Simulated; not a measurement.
**From J_ij to an ordering temperature, by hand: MnSe in P4/nmm, not its usual structure**

The couplings of MnSe in P4/nmm, not its usual structure come from one DFT run. What ordering temperature do they give in mean field, and can the program's values be reproduced by hand?

Calculated with an electronic-structure code; PBEsol with U = 4 eV on Mn d; plane-wave spin-polarised DFT, collinear, default PAW files, exchange couplings from one run's states.

In doubt: warnings of the run leave room for a lower electronic state (in some of the runs), so energies may not be the lowest and differences between runs may mislead; couplings from runs with rigid moments are approximate, which bears on exchange couplings and what follows from them.

## 1. The starting structure

It takes space group P4/nmm (No. 129, tetragonal). Conventional cell: a = 3.613 Å, b = 3.613 Å, c = 6.246 Å, α = 90.00°, β = 90.00°, γ = 90.00°. Mn has 4 Se at 2.39 Å and 4 Mn at 2.55 Å nearest. Nearest to Se lie 4 Mn at 2.39 Å. Farther neighbours and most contacts between anions are not listed.

## 2. What the run gave

File input.yaml:

```yaml
crystal:
  lattice:
    - [3.613289, 0.0, 0.0]
    - [0.0, 3.613289, 0.0]
    - [0.0, 0.0, 6.246356]
  atoms:
    - { symbol: Mn, position: [0.0, 0.0, 0.0], spin: 3.8 }
    - { symbol: Mn, position: [0.5, 0.5, 0.0], spin: -3.8 }
    - { symbol: Se, position: [0.5, 0.0, 0.750317] }
    - { symbol: Se, position: [0.0, 0.5, 0.249683] }
magnetization:
  spin_polarized: true
kpoints:
  mp_grid: { grid: [8, 8, 6] }
  band_path:
    path:
      - [0.0, 0.0, 0.0]
      - [0.0, 0.5, 0.0]
      - [0.5, 0.5, 0.0]
      - [0.0, 0.0, 0.0]
      - [0.0, 0.0, 0.5]
      - [0.0, 0.5, 0.5]
      - [0.5, 0.5, 0.5]
    npoints: 11
hamiltonian:
  xc: pbesol
  hubbard:
    sites: [{ species: Mn, l: d, u_eff: 4.0, starting_ns: occupation_matrices }]
scf:
  occupations: { method: fermi_dirac, width: 0.02 }
  lower_state_search: "off"
output:
  write_bands: true
  eigenstates:
    nscf_kmesh: { grid: [8, 8, 6] }
    top_band: c62
    exchange_couplings: { magnetic: [{ species: Mn }] }
checkpoint:
  read: ground.run
```

On the command line:

```bash
$ dft run input.yaml --threads 2 --pin off --max-ram 5120MiB --backend cpu --events-out ev --progress --plain --runs-dir out
```

Numbers of over 12 decimals in the logs are rounded to 6 here.

The program printed:

```text
[...]
k-point 1 ↑: bands = [... 27 lower, 7.6333, 8.8653, 9.7053, 9.7053, 11.6569, 11.8460, 12.5083, 13.0016, ... 7 higher]
  k-point 2 ↑: bands = [... 27 lower, 7.6862, 8.2678, 9.6556, 9.6556, 11.7994, 11.9293, 12.5084, 13.5464, ... 7 higher]
  k-point 59 ↓: bands = [... 27 lower, 6.6487, 6.9776, 6.9776, 7.0406, 11.2950, 11.2950, 12.4403, 12.4733, ... 7 higher]
Occupation matrices written to <dir>
[key lines of the parts left out:]
SCF converged after 15 iterations
Magnetization: 0.0000 μB (31.0000 up, 31.0000 down)
Free energy (F): -18583.133494 eV
Fermi energy:    10.397996 eV
```

Wall time 15 min (2 threads of Arm Neoverse V1, shared host); peak memory 2.3 GiB; 30 min of CPU time.

This run about the antiferromagnetic state, at constrained moments, gave the couplings below. The convention is E = −Σ J_ij e_i·e_j over ordered pairs of unit vectors, so every pair counts twice and J > 0 favours parallel moments. The Mn atoms that carry the moments see the same couplings, so one of them stands for all; s is +1 for neighbours whose moment is parallel in this state and −1 for opposed ones.

```tsv
distance (Å)	neighbours z	s	J (meV)
2.55	4	-1	-76
3.61	4	+1	-32.1
5.11	4	+1	0.251
5.71	8	-1	-1.43
```

Shells beyond 5.71 Å are left out: from this cut on the running sum stays, over the next shells, within 2.5 % of the sum out to 11.4 Å, so closeness to the program's value is partly built in; the exercise shows the formula.

## 3. Mean-field temperature

In mean field each spin sees h = 2 J₀ m along its own direction, with J₀ = Σ z s J (the 2 comes from counting each pair twice). For classical unit spins m = coth x − 1/x with x = h/k_BT, which is x/3 for small x, so order sets in at k_BT = 2 J₀/3.

| distance (Å) | z × s × J | term (meV) | running J₀ (meV) | 2 J₀/3k_B (K) |
| --- | --- | --- | --- | --- |
| 2.55 | 4 × (-1) × (-76) | 304 | 304 | 2352 |
| 3.61 | 4 × (+1) × (-32.1) | -128 | 176 | 1359 |
| 5.11 | 4 × (+1) × (0.251) | 1.00 | 177 | 1366 |
| 5.71 | 8 × (-1) × (-1.43) | 11.4 | 188 | 1455 |

With k_B = 0.08617 meV/K: T = 2 × 188.0 / (3 × 0.08617) = 1455 K. The program, summing all shells, gives 1461 K.

## 4. A check against total energies

The energy of a collinear order is −Σ z s J a spin, with the signs s of that order. Summed by program over every pair out to 11.4 Å, against the free energies of self-consistent runs at a smearing of 0.02 eV (meV a magnetic atom, above «antiferro +−»; q in fractions of the reciprocal vectors of the smallest cell):

| typed order | from the couplings | self-consistent | largest moment (μB) |
| --- | --- | --- | --- |
| antiferro q=(0,0,1/2) +−−+ | 1.53 | 1.39 | 3.79 |
| antiferro q=(1/2,1/2,1/2) +−+− | 55.5 | 204 | 3.84 |
| ferro ++ | 633 | 719 | 3.84 |

## 5. Results

| Quantity | Value |
| --- | --- |
| J₀ from the table | 188 meV |
| mean-field temperature by hand | 1455 K |
| mean-field temperature of the program | 1461 K |

The table gives J₀ = 188 meV and a mean-field temperature of 1455 K, 0.45 % from the program's value. Summed by distance, the neighbours at 2.55 Å support the order most, with 304 meV. The negative terms, 1 of 4, work against the order and lower J₀ by 128 meV together. The couplings miss the energies of the other orders by up to 73 %; leaving out the last 1 Å of pairs moves the sums by up to 0.496 meV. Fluctuations lower the estimate: 353 K by Tyablikov, against 1461 K in mean field.

To bear in mind: In sibling runs with other settings (the kind of rotation, Hund's J and double counting; 2 of 3 at rigid moments) the mean-field temperature, where this order stays the lowest by its couplings, runs from 1312 to 1789 K. This exercise is set only for crystals whose listed pairs give the program's mean-field value within 4 %, so that agreement is no test of the method. Temperatures are for classical spins of fixed length. The cell is a computed entry of a database, at its computed volume; whether it is the phase that this substance takes at low temperature was not checked, so the results belong to this structure alone. Left out of this account: 2 Monte Carlo runs that failed a check (kept pairs that miss the full mean field or do not join the spins in all directions, a cold end out of equilibrium, or a doubtful anisotropy). The program's own search for lower states was off in the run that this rests on.

[Logs and program files are shortened in this print: banners, set-up blocks, solver, clock and traceback lines can be left out without a mark of their own.]

[Logs are printed without paths, hosts, clocks, repeated set-up lines and the standing remarks that a program may print on its own settings, such as how far it seeks lower states.]

[Hosts, paths, dates, database ids (printed as entryN), source tags and the programs' standing remarks are cut or masked in the printed files.]

[Where a cell is said to come from a database of computed structures, the database is the Materials Project.]
